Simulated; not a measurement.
# Calculated records

```json
{"subject": "Lattice dynamics of CuCl (Nantokite, F-43m)", "lattice_ang": [[0.0, 2.712, 2.712], [2.712, 0.0, 2.712], [2.712, 2.712, 0.0]], "atoms": [["Cu", 0.0, 0.0, 0.0], ["Cl", 0.25, 0.25, 0.25]], "method": "DFT PBE, scalar-relativistic, plane waves, PAW", "program": "unnamed code", "settings_of_one_run": "cutoff 420 eV, 12×12×12 k-mesh, 4×4×4 q-mesh, fixed occupations", "cost": "4 runs, 5.1 min in all on 4 threads of Arm Neoverse V1, shared host (the runs of this entry)", "notes": "The database entry behind the starting cell differs from later determinations by our own check (0.1 to 0.3 % short, probably kX units). The program’s warnings: phonon interpolation lacks quadrupole term. The program warns that the interpolation holds no quadrupole term, so branches close to Γ can be off in this crystal. With the macroscopic field of the longitudinal modes the top of the zone-centre spectrum lies at 175 cm⁻¹, against 131 cm⁻¹ without it. These are harmonic frequencies at zero temperature: anharmonic shifts, linewidths and thermal expansion are left out.", "results": {"space_group_after_relaxation_within_0p01_a": "F-43m", "volume_per_atom": "19.9 Å³", "gap_on_the_k_mesh": "0.527 eV", "highest_optical_mode_at_the_zone_centre_no_lo_to_term": "131 cm⁻¹", "top_of_the_zone_centre_spectrum_with_the_field": "175 cm⁻¹", "lowest_optical_zone_centre_mode": "131 cm⁻¹", "mean_high_frequency_dielectric_constant": "5.27", "mean_static_dielectric_constant": "9.33", "largest_born_charge_third_of_the_trace": "1.14 e", "lowest_mode_on_the_q_mesh_acoustic_modes_at_gamma_apart": "28.6 cm⁻¹", "highest_frequency_on_the_path_or_at_a_solved_wavevector": "240 cm⁻¹", "zero_point_energy_per_atom": "23.7 meV", "heat_capacity_at_300_k": "23.9 J/(mol atoms K)", "vibrational_entropy_at_300_k": "43.9 J/(mol atoms K)", "debye_temperature_second_moment": "275 K", "imaginary_modes_on_the_4x4x4_q_mesh": "none"}}
```

[Logs are printed without paths, hosts, clocks, repeated set-up lines and the standing remarks that a program may print on its own settings, such as how far it seeks lower states.]

[Hosts, paths, dates, database ids (printed as entryN), source tags and the programs' standing remarks are cut or masked in the printed files.]
